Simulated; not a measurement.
## Optical response of Li2HfF6

What colour and refractive index does Li2HfF6 have at this level of theory?

Method: DFT, r2SCAN, plane-wave PAW, default files, scalar-relativistic, independent-particle optical response without local fields.

### 1. The structure

The structure is trigonal, space group P-31m (No. 162). Conventional cell: a = 4.975 Å, b = 4.975 Å, c = 4.645 Å, α = 90.00°, β = 90.00°, γ = 120.00°. Nearest to Hf lie 6 F at 2.02 Å. Nearest to F lie 1 Hf at 2.02 Å and 2 Li at 2.02 Å. Nearest to Li lie 6 F at 2.02 Å. Farther neighbours and most contacts between anions are not listed.

Coordinates:

```cif
data_structure
_symmetry_space_group_name_H-M 'P-31m'
_symmetry_Int_Tables_number 162
_cell_length_a 4.9748
_cell_length_b 4.9748
_cell_length_c 4.6449
_cell_angle_alpha 90.000
_cell_angle_beta 90.000
_cell_angle_gamma 120.000
_cell_volume 99.55
loop_
_atom_site_label
_atom_site_type_symbol
_atom_site_symmetry_multiplicity
_atom_site_Wyckoff_symbol
_atom_site_fract_x
_atom_site_fract_y
_atom_site_fract_z
_atom_site_occupancy
Hf1 Hf 1 a 0.00000 0.00000 0.00000 1
F1 F 6 k 0.00000 0.67220 0.74460 1
Li1 Li 2 d 0.66667 0.33333 0.50000 1
```

### 2. Ground state and bands

First the ground state: is it a metal or has it a gap?

This step: DFT, r2SCAN, plane-wave PAW, default files, scalar-relativistic, ground state.

The input, input.yaml:

```yaml
crystal:
  lattice:
    - [4.9748, 0.0, 0.0]
    - [-2.4874, 4.3083031787, 0.0]
    - [0.0, 0.0, 4.6449]
  atoms:
    - { symbol: Hf, position: [0.0, 0.0, 0.0] }
    - { symbol: F, position: [0.0, 0.6722, 0.7446] }
    - { symbol: F, position: [0.3278, 0.3278, 0.7446] }
    - { symbol: F, position: [0.6722, 0.0, 0.7446] }
    - { symbol: F, position: [0.3278, 0.0, 0.2554] }
    - { symbol: F, position: [0.6722, 0.6722, 0.2554] }
    - { symbol: F, position: [0.0, 0.3278, 0.2554] }
    - { symbol: Li, position: [0.6666666667, 0.3333333333, 0.5] }
    - { symbol: Li, position: [0.3333333333, 0.6666666667, 0.5] }
kpoints:
  mp_grid: { grid: [6, 6, 5] }
  band_path:
    path:
      - [[0.0, 0.0, 0.0], [0.5, 0.0, 0.0], [0.33333333, 0.33333333, 0.0], [0.0, 0.0, 0.0], [0.0, 0.0, 0.5], [0.5, 0.0, 0.5], [0.33333333, 0.33333333, 0.5], [0.0, 0.0, 0.5]]
      - [[0.5, 0.0, 0.5], [0.5, 0.0, 0.0]]
      - [[0.33333333, 0.33333333, 0.0], [0.33333333, 0.33333333, 0.5]]
    npoints: 5
scf:
  occupations: { method: fermi_dirac, width: 0.05 }
  n_extra_bands: 13
hamiltonian:
  xc: r2scan
  pseudopotentials: { kind: paw }
output:
  forces: true
  stress: true
  populations: true
  write_bands: true
```

The run is started by

```
dft run input.yaml --threads 4 --pin off --max-ram 8192MiB --backend cpu --events-out ev --progress --plain --runs-dir out
```

Planned after this: spectrum. Settings of the main run: response mesh 6×6×5, line width 0.1 eV, cutoff 500 eV, fixed occupations.

What does the calculation give for the gap on the path; least direct gap on the path; and electronic dielectric constant ε∞, mean over x, y and z?

Light drives vertical transitions, so the absorption sets in only above the least direct gap, 8.38 eV, apart from the broadening. At this level (r2SCAN, independent particles) Li2HfF6 has a mean ε∞ = 2.34 and n = 1.53 at 1550 nm (E ∥ x); absorption sets in near 8.4 eV, and Im ε peaks at 9.0 eV (E ∥ x). The gap is indirect (8.27 eV), so absorption without phonons can begin only at the direct gap of 8.38 eV.

| Item | Value |
| --- | --- |
| gap on the path | 8.27 eV |
| least direct gap on the path | 8.38 eV |
| electronic dielectric constant ε∞, mean over x, y and z (by symmetry where fewer were run) (independent particles) | 2.34 |
| absorption onset, first axis (α over 10⁴ cm⁻¹, or the direct gap if that lies higher) | 8.38 eV |
| main peak of Im epsilon, first axis | 9.04 eV |

Absorption passes 10⁴ cm⁻¹ from the direct gap on, 8.38 eV, in the ultraviolet, so the visible is passed. Distinct maxima of Im ε, read by a parabola through the highest points, lie at 9.04 eV (4.6) and 13.23 eV (3.2) for E ∥ x or y. The static values by axis are 2.33 (xy), 2.35 (z). The f-sum over the summed bands holds 26.6 of the cell's 74 electrons outside the frozen cores, 38 of which lie in bands more than 12 eV below the Fermi level, whose transitions come at higher energies. Up to 14 eV the strength has a mean oscillator energy of 11.1 eV, and these transitions give 47 % of ε∞ − 1 along x; the rest comes from higher ones. Through 1 µm of it, D65 light comes out colourless (x = 0.313, y = 0.329; 91 % transmitted). Excitons and phonon-assisted transitions are missing, and so are local fields; r2SCAN gaps are as a rule too small, which pulls the onset down and ε∞ up. In the base run ε includes the program's bounded estimate of what the bands above those summed add. Spin-orbit coupling is left out although heavy atoms are present.

Wall times of the underlying runs (r2SCAN, Li2HfF6, 9 atoms, k-mesh 6×6×5, cutoff 500 eV), all on 4 threads of AMD EPYC (Zen 3), shared host:

| run | dense mesh | wall time |
| --- | --- | --- |
| SCF and bands | – | 17 s |
| SCF and optical response | 6×6×5 | 2.5 min |

[Logs are printed without paths, hosts, clocks, repeated set-up lines and the standing remarks that a program may print on its own settings, such as how far it seeks lower states.]

[Hosts, paths, dates, database ids (printed as entryN), source tags and the programs' standing remarks are cut or masked in the printed files.]
